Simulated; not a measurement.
**The vacancy V_F in NaF (Fm-3m) at charge 0**

One charge state (0) of a vacancy in NaF (Fm-3m), run in a cell of 54 host atoms with 1 F taken out.

Method: plane-wave PAW DFT, PBEsol, HSE06 and PBE0 form with 0.526 exact exchange; relaxation and single points of a defect supercell.

**1. The starting structure**

The cell holds 53 atoms: 27 Na and 26 F. Cell: a = 9.816 Å, b = 9.816 Å, c = 9.816 Å, α = 60.0°, β = 60.0°, γ = 60.0°. It derives from NaF (space group Fm-3m). Nearest the centre at fractional (0.500, 0.500, 0.500): Na50 at 2.31 Å, Na46 at 2.31 Å, Na28 at 2.31 Å, Na44 at 2.31 Å, Na34 at 2.31 Å, Na32 at 2.31 Å, F26 at 3.27 Å, F43 at 3.27 Å.

Coordinates:

```xyz
53
Lattice="0.0000 6.9412 6.9412 6.9412 0.0000 6.9412 6.9412 6.9412 0.0000" Properties=species:S:1:pos:R:3 pbc="T T T"
Na    0.0000    0.0000    0.0000
F     2.3138    2.3138    2.3138
Na    2.3137    2.3137    0.0000
F     4.6275    4.6275    2.3138
Na    4.6275    4.6275    0.0000
F     6.9412    6.9412    2.3138
Na    2.3137    0.0000    2.3137
F     4.6275    2.3138    4.6275
Na    4.6274    2.3137    2.3137
F     6.9412    4.6275    4.6275
Na    6.9412    4.6275    2.3137
F     9.2550    6.9412    4.6275
Na    4.6275    0.0000    4.6275
F     6.9412    2.3138    6.9412
Na    6.9412    2.3137    4.6275
F     9.2550    4.6275    6.9412
Na    9.2550    4.6275    4.6275
F    11.5687    6.9412    6.9412
Na    0.0000    2.3137    2.3137
F     2.3138    4.6275    4.6275
Na    2.3137    4.6274    2.3137
F     4.6275    6.9412    4.6275
Na    4.6275    6.9412    2.3137
F     6.9412    9.2550    4.6275
Na    2.3137    2.3137    4.6274
F     4.6275    4.6275    6.9412
Na    4.6274    4.6274    4.6274
Na    6.9412    6.9412    4.6274
F     9.2550    9.2550    6.9412
Na    4.6275    2.3137    6.9412
F     6.9412    4.6275    9.2550
Na    6.9412    4.6274    6.9412
F     9.2550    6.9412    9.2550
Na    9.2550    6.9412    6.9412
F    11.5687    9.2550    9.2550
Na    0.0000    4.6275    4.6275
F     2.3138    6.9412    6.9412
Na    2.3137    6.9412    4.6275
F     4.6275    9.2550    6.9412
Na    4.6275    9.2550    4.6275
F     6.9412   11.5687    6.9412
Na    2.3137    4.6275    6.9412
F     4.6275    6.9412    9.2550
Na    4.6274    6.9412    6.9412
F     6.9412    9.2550    9.2550
Na    6.9412    9.2550    6.9412
F     9.2550   11.5687    9.2550
Na    4.6275    4.6275    9.2550
F     6.9412    6.9412   11.5687
Na    6.9412    6.9412    9.2550
F     9.2550    9.2550   11.5687
Na    9.2550    9.2550    9.2550
F    11.5687   11.5687   11.5687
```

Known beforehand: the electronic dielectric constant, 1.90, and the static one, 5.29, computed on the host (DFPT, PBEsol).

The cell's shortest repeat is 9.8 Å.

The total moment is held at 1 μB.

**2. Relaxing the atoms, PBEsol**

Each atom starts 0.05 Å or so off its site in a random direction: a symmetric start keeps its symmetry, and would miss off-centre moves and Jahn–Teller distortions. Forces are taken at one point at (¼, ¼, ¼). The electron count is odd, so at least one spin is unpaired; this run locks the moment at 1 μB.

q0_M1.relax/input.yaml

```yaml
crystal:
  lattice:
    - [0.0, 2.31374787, 2.31374787]
    - [2.31374787, 0.0, 2.31374787]
    - [2.31374787, 2.31374787, 0.0]
  atoms:
    - { symbol: Na, position: [0.0, 0.0, 0.0] }
    - { symbol: F, position: [0.5, 0.5, 0.5] }
  supercell: [3, 3, 3]
  defects: [{ vacancy: 27 }]
basis:
  ecutwfc: 420
  xc_grid: 2
hamiltonian:
  xc: pbesol
kpoints:
  mp_grid: { grid: [1, 1, 1], shift: [0.25, 0.25, 0.25] }
magnetization:
  spin_polarized: true
  initial_magnetization: 1
  spin_locking: { lock_magnetization: hard }
scf:
  occupations: { method: fixed }
  max_iter: 60
output:
  forces: true
  charged_corrections:
    epsilon: 1.9
    static_epsilon: 5.29
    defect_position: [0.5, 0.5, 0.5]
relax:
  f_tol: 0.02
  max_steps: 60
  random_displacement: { amplitude: 0.05, seed: 2498 }
checkpoint:
  write: "../q0_M1.relax.run"
  compress: false
  write_wavefunctions: true
  write_every: 100000
```

The run is started by

```bash
> dft run input.yaml --threads 32 --pin off --max-ram 84787MiB --backend cuda --events-out ev --progress --plain --runs-dir out --max-vram 78GiB
```

Numbers of over 12 decimals in the logs are rounded to 6 here.

The program printed:

```text
[... repeated set-up lines and file paths are left out, and long positions are rounded to six places ...]
Engine: dft, aarch64-unknown-linux-gnu
Pseudopotentials: kind: paw
Pseudopotential: Na, paw, valence charge 9, recommended cutoff 420 eV (normal), Na.paw
Pseudopotential: F, paw, valence charge 7, recommended cutoff 420 eV (normal), F.paw
Functional definition: PBEsol
  exchange = pbesol_x
  correlation = pbesol_c
device memory: the entry about to start is reckoned to put 5.1 GiB on a device that reports 176.7 GiB free (of which the cap on the GPU budget leaves the run 78.0 GiB)
GPU FFT provider: cuFFT
GPU libraries: cuBLAS 13.8.1, cuFFT 12.4.0, cuSOLVER 12.3.2
GPU matrix products: emulated (plane waves: as basis.precision tells), large ones in fixed point in workspaces of 1.00 GiB
Crystal: 53 atoms, lattice volume = 668.870 Å³
Basis set: ecut = 420 eV, 13107 PW (Γ), exchange–correlation on 144×144×144 points (8 copies of the dense FFT grid, shifted against one another)
Bands: 266, of which v1, the nominal top of the filled ones, is band 213 counted from 1 (212 counted from 0)
Symmetry: 1 space group operations
k-points: 1
Non-local potential: Na, projectors of the file, l = 0: 3, l = 1: 2, l = 2: 1
Non-local potential: F, projectors of the file, l = 0: 2, l = 1: 2, l = 2: 1
PAW form: soft (Blöchl's): semilocal exchange-correlation on the pseudo side does not see the compensation charge
PAW frozen core: Na, regenerated for the run's functional, and the local potential with it (the file was generated under x = pbe(κ = 0.804, μ = 0.219515), c = pbe(β = 0.066725))
PAW frozen core: F, regenerated for the run's functional, and the local potential with it (the file was generated under x = pbe(κ = 0.804, μ = 0.219515), c = pbe(β = 0.066725))
PAW one-centre angular grid: Na, 110 points (default); XC on 64 Gauss nodes
PAW one-centre angular grid: F, 110 points (default); XC on 64 Gauss nodes
Initial density: superposition of atomic densities (chi_scale 0.1, normalization cell, long waves kept (reshape's long-wave potential 0.41 eV rms))
Starting moments: Σ|m| = 1 μB on 53 of 53 sites
Initial wavefunctions: pseudopotential atomic-orbital guess
GPU buffer pool allocated for 373248 grid points (all kernels)
GPU transforms: local potential and band sums: pruned to the plane-wave sphere, on 72×72×72
Functional: x = pbesol(κ = 0.804, μ = 0.123457), c = pbesol(β = 0.046)
SCF iter   1: F=—  HF=-60801.780229 eV  |Δ(HF+E_count)|=         —  Δρ=1.07e-1 (↑1.06e-1 ↓1.07e-1)  dr2=2.28e2  dr2_m=6.06e-2  M=1.000 μB ∫|m|=1.031 μB  Hψ=1504
preconditioner: auto → Resta (q_TF=auto, 2.530 Å⁻¹)  ε∞=3.1  [insulator: Δε(μ)=0.820 eV  Ē_g=14.349 eV  n_scr=168 (ndim 8)  ℏωp=20.8 eV  f_vac=0.000  ε∞_Penn≈3.1]
spin=Collinear: Resta preconditioning applied to the charge; magnetization (m = ρ↑ − ρ↓) channel mixes plain (no charge-response kernel on spin).
SCF iter   2: F=—  HF=-60741.912209 eV  |Δ(HF+E_count)|=    5.99e1  Δρ=4.00e-2 (↑3.88e-2 ↓4.00e-2)  dr2=3.77e1  dr2_m=3.89e-2  M=1.000 μB ∫|m|=1.018 μB  Hψ=954
SCF iter   3: F=—  HF=-60729.507503 eV  |Δ(HF+E_count)|=    1.24e1  Δρ=1.74e-2 (↑1.64e-2 ↓1.74e-2)  dr2=7.94e0  dr2_m=1.19e-2  M=1.000 μB ∫|m|=1.012 μB  Hψ=948
SCF iter   4: F=—  HF=-60726.591544 eV  |Δ(HF+E_count)|=    2.92e0  Δρ=4.62e-3 (↑4.37e-3 ↓4.62e-3)  dr2=4.62e-1  dr2_m=2.91e-4  M=1.000 μB ∫|m|=1.009 μB  Hψ=829
SCF iter   5: F=—  HF=-60726.589431 eV  |Δ(HF+E_count)|=   2.11e-3  Δρ=1.66e-3 (↑1.66e-3 ↓1.66e-3)  dr2=4.79e-2  dr2_m=7.78e-5  M=1.000 μB ∫|m|=1.012 μB  Hψ=722
SCF iter   6: F=—  HF=-60726.607779 eV  |Δ(HF+E_count)|=   1.83e-2  Δρ=7.32e-4 (↑7.01e-4 ↓7.32e-4)  dr2=9.28e-3  dr2_m=1.81e-5  M=1.000 μB ∫|m|=1.012 μB  Hψ=811
SCF iter   7: F=—  HF=-60726.615740 eV  |Δ(HF+E_count)|=   7.96e-3  Δρ=9.48e-5 (↑9.33e-5 ↓9.48e-5)  dr2=2.02e-4  dr2_m=1.70e-6  M=1.000 μB ∫|m|=1.013 μB  Hψ=646
SCF iter   8: F=—  HF=-60726.616141 eV  |Δ(HF+E_count)|=   4.01e-4  Δρ=5.82e-5 (↑5.82e-5 ↓5.78e-5)  dr2=5.66e-5  dr2_m=1.36e-8  M=1.000 μB ∫|m|=1.013 μB  Hψ=811
SCF iter   9: F=-60726.616136 eV  HF=-60726.616138 eV  |Δ(HF+E_count)|=   2.43e-6  Δρ=1.44e-5 (↑1.44e-5 ↓1.38e-5)  dr2=4.92e-6  dr2_m=6.34e-9  M=1.000 μB ∫|m|=1.013 μB  Hψ=1725
SCF 1 converged in 9 iterations: F = -60726.616136 eV  dr2 = 4.92e-6
  greatest PAW one-centre occupation: 0.999 electrons in one spin orbital (limit 2), on the Na atom at site 45 (counted from 0), in its partial waves of l = 0
relax step   1: F+E_penalty+E_count = -60726.61613588 eV  Δ(F+E_penalty+E_count) = +0.000e0 eV  max|allowed force component| = 4.401e-1 eV/Å  Δτ_max = 0.0000 Å  (9 SCF iters, dr2 threshold 1.00e-5 eV, accepted)
[... the SCF cycles and remarks between the steps are left out from here to the last step ...]
relax step   2: F+E_penalty+E_count = -60726.80561516 eV  Δ(F+E_penalty+E_count) = -1.895e-1 eV  max|allowed force component| = 1.947e-1 eV/Å  Δτ_max = 0.0838 Å  (6 SCF iters, dr2 threshold 1.21e-5 eV, accepted)
relax step   3: F+E_penalty+E_count = -60726.90851256 eV  Δ(F+E_penalty+E_count) = -1.029e-1 eV  max|allowed force component| = 5.849e-3 eV/Å  Δτ_max = 0.0461 Å  (6 SCF iters, dr2 threshold 2.37e-6 eV, accepted)
iter 1 solved again at ethr=4.69e-10 eV; its pass at ethr=3.10e-3 eV (dr2=1.99e-6 eV) is discarded
SCF iter   1: F=—  HF=-60726.908513 eV  |Δ(HF+E_count)|=         —  Δρ=1.06e-5 (↑1.03e-5 ↓1.06e-5)  dr2=1.97e-6  dr2_m=1.30e-9  M=1.000 μB ∫|m|=1.015 μB  Hψ=1321
SCF iter   2: F=—  HF=-60726.908513 eV  |Δ(HF+E_count)|=   1.04e-8  Δρ=5.44e-6 (↑5.26e-6 ↓5.44e-6)  dr2=6.84e-7  dr2_m=7.58e-10  M=1.000 μB ∫|m|=1.015 μB  Hψ=584
SCF iter   3: F=—  HF=-60726.908513 eV  |Δ(HF+E_count)|=   3.46e-7  Δρ=2.37e-6 (↑2.33e-6 ↓2.37e-6)  dr2=1.77e-7  dr2_m=1.91e-10  M=1.000 μB ∫|m|=1.015 μB  Hψ=587
SCF iter   4: F=-60726.908513 eV  HF=-60726.908513 eV  |Δ(HF+E_count)|=   1.65e-7  Δρ=3.58e-7 (↑3.57e-7 ↓3.58e-7)  dr2=3.27e-9  dr2_m=3.55e-12  M=1.000 μB ∫|m|=1.015 μB  Hψ=1336
SCF 4 converged in 4 iterations: F = -60726.908513 eV  dr2 = 3.27e-9
relax step   4: F+E_penalty+E_count = -60726.90851332 eV  Δ(F+E_penalty+E_count) = -7.631e-7 eV  max|allowed force component| = 5.832e-3 eV/Å  Δτ_max = 0.0000 Å  (4 SCF iters, accepted)
NSCF: frozen V_eff on 1 k-points
the search or the solves at the SCF's close seem to have found levels that the self-consistency loop had missed (the run counts 4). By its estimate they hold under 1e-12 electrons; where the run keeps them, the occupations were computed again with them
SCF converged after 4 iterations
Magnetization: 1.0000 μB (213.0000 up, 212.0000 down)
Absolute magnetization: 1.0169 μB (∫|ρ↑−ρ↓|, with the PAW one-centre terms)
Spin contamination: 0.0006 ħ² per cell (⟨S²⟩ above its minimum at these occupations)
Per-site moments (μB) at R_I (Å): [(0.000493282, 0.947493), (0.000235879, 0.953029), (0.00106167, 0.952925), [... 6 left out ...]
Free energy (F): -60726.908513 eV
Harris-Foulkes:  -60726.908513 eV  (|F-HF|=1.96e-10)
Internal energy: -60726.908513 eV  (E = F + TS)
E sigma→0 (E₀):  -60726.908513 eV
Fermi energy:    5.901499 (↑ 5.901499, ↓ 0.828116) eV
--- Per-component energies (eV) ---
  E_band       = -6281.930437
  E_kinetic    = 8663.656115
  E_local      = -45840.300340  (includes V_loc(G=0)·N_el)
  E_nonlocal   = 5051.752596
  E_hartree    = 16307.531433
  E_xc         = -3109.583768
  E_vxc        = -4014.595851  (∫ρ·V_xc dr)
  E_paw        = -11875.826249  (= ΣΔE_a)
  E_vpaw       = -2757.555474  (= ΣTr[D̂ρ^β])
  E_aug_tail   = 0.051474  (compensation charges beyond the density's cutoff)
  E_ewald      = -29926.770014
  E_core_change = 2.580240  (= ΣΔE_core)
  E_smearing   = -0.000000  (= −TS)
  E_closure    = -0.000000  (closes the sum)
  Σ components = -60726.908513   (vs F -60726.908513, Δ=0.00e0)
--- Forces (eV/Å), atoms counted from 1 ---
  atom   1  Na    -0.00180731     0.00117910    -0.00174304
  atom   2  F      0.00025632     0.00138609     0.00346872
  [... 4 atoms left out ...]
  [... 47 more lines of this table ...]
  max |Σ_I F_I| component: 8.67e-6 eV/Å
--- Band table (eV) ---
  k-point 0 ↑: bands = ["-45.9786", "-45.9760", "-45.9753", "-45.9746", "-45.9731", "-45.9723", "-45.8514", "-45.8473", "-45.8470", [... rest cut ...]
  k-point 0 ↓: bands = ["-45.9654", "-45.9628", "-45.9622", "-45.9614", "-45.9600", "-45.9592", "-45.8506", "-45.8465", "-45.8463", [... rest cut ...]
--- Relaxed structure (4 steps of the walk, 4 accepted, 0 SCFs on fresh bases) ---
  F+E_penalty+E_count = -60726.90851332 eV   max|allowed force component| = 5.832e-3 eV/Å
  atoms:
    - { symbol: Na, position: [-0.000159, 0.000522, 0.000327] }
    - { symbol: F, position: [0.166320, 0.166886, 0.166910] }
    [... 4 atoms left out ...]
  [... 47 more lines of this table ...]
```

The job ended after 2.8 s (1 × NVIDIA GB200 with 32 threads of Arm Neoverse V2, shared host; peak memory 1.4 GiB; 9.9 s of CPU time).

The steps of the relaxation:

| step | energy less that of the first step (eV) | largest force component (eV/Å) |
| --- | --- | --- |
| 1 | 0.0000 | 0.4401 |
| 2 | -0.1895 | 0.1947 |
| 3 | -0.2924 | 0.0058 |
| 4 | -0.2924 | 0.0058 |

The atoms that moved most (Å, from the sites as typed, ahead of the random displacement, the mean shift of all atoms taken out):

| atom | dx | dy | dz | length |
| --- | --- | --- | --- | --- |
| Na46 | 0.000 | 0.075 | 0.000 | 0.075 |
| Na44 | -0.074 | 0.000 | 0.001 | 0.074 |
| Na34 | 0.074 | 0.000 | -0.001 | 0.074 |
| Na32 | 0.000 | -0.074 | -0.001 | 0.074 |
| Na28 | 0.001 | -0.001 | -0.074 | 0.074 |
| Na50 | 0.000 | 0.002 | 0.073 | 0.073 |
| F14 | 0.000 | -0.017 | 0.001 | 0.017 |
| F41 | -0.001 | 0.017 | 0.000 | 0.017 |

The largest force component ends at 0.0058 eV/Å, within the tolerance of 0.02 eV/Å. The energy fell by 0.29 eV, counted from the randomly displaced start.

Neighbours of the ideal centre at the end:

| atom | distance (Å) |
| --- | --- |
| Na44 | 2.383 |
| Na28 | 2.386 |
| Na32 | 2.386 |
| Na50 | 2.388 |
| Na46 | 2.390 |
| Na34 | 2.394 |
| F22 | 3.273 |
| F39 | 3.275 |
| F26 | 3.275 |
| F10 | 3.276 |
| F43 | 3.276 |
| F24 | 3.277 |
| F31 | 3.278 |
| F45 | 3.281 |
| F12 | 3.281 |
| F16 | 3.282 |

**3. Relaxing the atoms, HSE06**

A change of functional changes the forces, most of all where a carrier localises, so the structure is relaxed again under HSE06.

The sampling is now the zone centre alone.

q0_M1.hrelax/input.yaml

```yaml
crystal:
  checkpoint: "../q0_M1.relax.run"
  host: checkpoint
basis:
  ecutwfc: 420
  xc_grid: 2
hamiltonian:
  xc: hse06
kpoints:
  mp_grid: { grid: [1, 1, 1] }
magnetization:
  spin_polarized: true
  initial_magnetization: 1
  spin_locking: { lock_magnetization: hard }
scf:
  occupations: { method: fixed }
  max_iter: 60
output:
  forces: true
  charged_corrections:
    epsilon: 1.9
    static_epsilon: 5.29
    defect_position: [0.5, 0.5, 0.5]
relax:
  f_tol: 0.03
  max_steps: 40
  escape_saddle: false
checkpoint:
  read: "../q0_M1.relax.run"
  write: "../q0_M1.hrelax.run"
  compress: false
  write_wavefunctions: true
  write_every: 100000
```

The program printed:

```text
[...]
Warning: checkpoint.read: hamiltonian.xc differs: saved pbesol, current hse06; the SCF iterates under this deck's functional from the saved state
crystal.checkpoint: the structure is that of <dir>, a `relax` run, at its step 4: its result, under pbesol at a charge of 0 e; 53 atoms read, 0 with a starting moment; this deck's functional is hse06; crystal.structure_sha256 for this input is
exact exchange: scf.exx.singularity resolves to wigner_seitz, which cuts the screened interaction at the faces of the exchange supercell's Wigner-Seitz cell, so that each pair interacts once, at the shortest of its separations (the periodic images that this [...]
[...]
davidson cushion auto → on  (no smearing: the cushion is to keep the highest requested band from converging to the state above it; pin scf.eigensolver.cushion to override)
[...]
GPU FFT provider: cuFFT
GPU libraries: cuBLAS 13.8.1, cuFFT 12.4.0, cuSOLVER 12.3.2
[...]
Crystal: 53 atoms, lattice volume = 668.870 Å³
Basis set: ecut = 420 eV, 13107 PW (Γ), exchange–correlation on 144×144×144 points (8 copies of the dense FFT grid, shifted against one another)
Bands: 266, of which v1, the nominal top of the filled ones, is band 213 counted from 1 (212 counted from 0)
Symmetry: 1 space group operations
[...]
k-points: 1
[...]
Starting moments: Σ|m| = 1 μB on 53 of 53 sites; this step starts from the density that it was given
[...]
GPU buffer pool allocated for 373248 grid points (all kernels)
[...]
SCF iter   7: F=-61218.375007 eV  HF=-61218.375007 eV  |Δ(HF+E_count)|=   5.53e-7  Δρ=2.55e-6 (↑2.55e-6 ↓2.37e-6)  dr2=1.65e-8  dr2_m=3.15e-8  M=1.000 μB ∫|m|=1.010 μB  Hψ=1447
SCF 1 converged in 7 iterations: F = -61218.375007 eV  dr2 = 1.65e-8
[...]
Exchange kernel: α = 0.2500, screened, ω = 0.2079 Å⁻¹, Wigner–Seitz truncation, v(0) = 847.1960 eV·Å³, q-mesh 1×1×1, nearest image of the exchange supercell L = 9.82 Å, pair-density grid 40×40×40, without the augmentation charges, whose exchange is taken in [...]
Frozen-core exchange: fock
[...]
SCF iter   6: F=-61218.828414 eV  HF=-61218.828437 eV  |Δ(HF+E_count)|=   3.18e-4  Δρ=5.06e-5 (↑5.06e-5 ↓5.01e-5)  dr2=3.28e-5  dr2_m=1.43e-7  M=1.000 μB ∫|m|=1.011 μB  Hψ=1329
SCF 2 stopped early in 6 iterations: F = -61218.828414 eV  dr2 = 3.28e-5
  Residual-converged pass: ⟨swp⟩=3.0  Hψ=1490  notcnv=0  max |occ|·‖R‖ = 5.4e-6 eV (tolerance 6.7e-6 eV)  dr2=3.37e-5  dr2_m=1.43e-7  dr2_onsite=9.76e-6  max |Δocc| = 0.0e0
hybrid outer 1: dexx = +9.704e-2 eV, tail = 2.27e-4 eV
SCF iter   1: F=—  HF=-61218.828315 eV  |Δ(HF+E_count)|=         —  Δρ=2.35e-5 (↑2.35e-5 ↓2.21e-5)  dr2=7.29e-6  dr2_m=2.61e-8  M=1.000 μB ∫|m|=1.011 μB  Hψ=1328
[...]
SCF iter   4: F=-61218.828318 eV  HF=-61218.828318 eV  |Δ(HF+E_count)|=   9.36e-8  Δρ=2.74e-6 (↑2.74e-6 ↓2.65e-6)  dr2=3.87e-8  dr2_m=1.81e-9  M=1.000 μB ∫|m|=1.011 μB  Hψ=1429
SCF 3 converged in 4 iterations: F = -61218.828318 eV  dr2 = 3.87e-8
[...]
hybrid outer 2: dexx = +3.064e-6 eV, tail = 1.19e-7 eV, Δε = 1.60e-3 eV (about 4.39e-5 eV left of the loop's levels), ΔF = 1.92e-3 eV/Å (tail 2.06e-4)
this state was not tested for a lower state beside it, because the functional holds exact exchange (a hybrid, or Hartree-Fock), whose exchange loop this test does not read (fock_operator); [...]
relax step   1: F+E_penalty+E_count = -61218.82831780 eV  Δ(F+E_penalty+E_count) = +0.000e0 eV  max|allowed force component| = 3.169e-2 eV/Å  Δτ_max = 0.0000 Å  (17 SCF iters, accepted)
[...]
SCF iter   5: F=-61218.829583 eV  HF=-61218.829583 eV  |Δ(HF+E_count)|=   4.15e-6  Δρ=5.63e-6 (↑5.30e-6 ↓5.63e-6)  dr2=3.61e-7  dr2_m=2.64e-9  M=1.000 μB ∫|m|=1.011 μB  Hψ=1370
SCF 4 stopped early in 5 iterations: F = -61218.829583 eV  dr2 = 3.61e-7
[...]
hybrid outer 1: dexx = +1.205e-2 eV, tail = 4.52e-5 eV
SCF iter   1: F=—  HF=-61218.829128 eV  |Δ(HF+E_count)|=         —  Δρ=9.80e-6 (↑9.80e-6 ↓9.65e-6)  dr2=1.28e-6  dr2_m=7.22e-10  M=1.000 μB ∫|m|=1.011 μB  Hψ=1220
[...]
SCF iter   3: F=-61218.829128 eV  HF=-61218.829128 eV  |Δ(HF+E_count)|=   3.92e-7  Δρ=7.91e-7 (↑7.76e-7 ↓7.91e-7)  dr2=3.24e-8  dr2_m=1.95e-11  M=1.000 μB ∫|m|=1.011 μB  Hψ=1458
SCF 5 converged in 3 iterations: F = -61218.829128 eV  dr2 = 3.24e-8
[...]
relax step   2: F+E_penalty+E_count = -61218.82912796 eV  Δ(F+E_penalty+E_count) = -8.102e-4 eV  max|allowed force component| = 7.949e-3 eV/Å  Δτ_max = 0.0049 Å  (8 SCF iters, accepted)
hybrid SCF converged: 2 outer / 8 inner (+0 warm-up), last move |dexx| = 5.58e-7 eV, tail = 8.33e-8 eV
Magnetization: 1.0000 μB (213.0000 up, 212.0000 down)
Absolute magnetization: 1.0115 μB (∫|ρ↑−ρ↓|, with the PAW one-centre terms)
[...]
Per-site moments (μB) at R_I (Å): [(0.000365006, 0.948442), (0.000284455, 0.953198), (0.000709302, 0.952470), [... 6 left out ...]
Free energy (F): -61218.829128 eV
[...]
Internal energy: -61218.829128 eV  (E = F + TS)
E sigma→0 (E₀):  -61218.829128 eV
Fermi energy:    5.587136 (↑ 5.587136, ↓ -0.752031) eV
[...]
--- Forces (eV/Å), atoms counted from 1 ---
  atom   1  Na    -0.00154841     0.00046582    -0.00126441
  atom   2  F     -0.00172817     0.00027749     0.00179763
  [... 4 atoms left out ...]
  [... 47 more lines of this table ...]
  max |Σ_I F_I| component: 8.34e-4 eV/Å
--- Band table (eV) ---
[...]
guard bands above this table: 25 of the run's 266 bands. The solve was not asked for them (output.publish_guard_bands: true or output.eigenvalues: true publishes all)
--- Relaxed structure (2 steps of the walk, 2 accepted, 0 SCFs on fresh bases) ---
  F+E_penalty+E_count = -61218.82912796 eV   max|allowed force component| = 7.949e-3 eV/Å
  atoms:
    - { symbol: Na, position: [-0.000163, 0.000492, 0.000340] }
    - { symbol: F, position: [0.166301, 0.166939, 0.166928] }
    [... 4 atoms left out ...]
  [... 47 more lines of this table ...]
```

Run time: 7.6 s. Hardware: 1 × NVIDIA GB200 with 32 threads; peak memory 1.4 GiB.

No atom moved by 0.005 Å in the relaxation.

The largest force component ends at 0.0079 eV/Å, within the tolerance of 0.03 eV/Å. The energy fell by 0.00 eV.

The atoms nearest to the centre after the run:

| atom | distance (Å) |
| --- | --- |
| Na44 | 2.378 |
| Na28 | 2.381 |
| Na32 | 2.382 |
| Na50 | 2.384 |
| Na46 | 2.385 |
| Na34 | 2.389 |
| F22 | 3.275 |
| F26 | 3.276 |
| F39 | 3.277 |
| F10 | 3.277 |
| F43 | 3.277 |
| F24 | 3.279 |
| F31 | 3.280 |
| F45 | 3.282 |
| F12 | 3.282 |
| F16 | 3.283 |

(Continued in part 2 of 2.)

[Logs are printed without paths, hosts, clocks, repeated set-up lines and the standing remarks that a program may print on its own settings, such as how far it seeks lower states.]

[Hosts, paths, dates, database ids (printed as entryN), source tags and the programs' standing remarks are cut or masked in the printed files.]

[A defect's name tells the site on which it was built; relaxed atoms can leave that site.]

[For some hosts the program warned that the k-mesh of the response run may be too coarse for force constants and the static dielectric constant; such warnings are not shown here.]
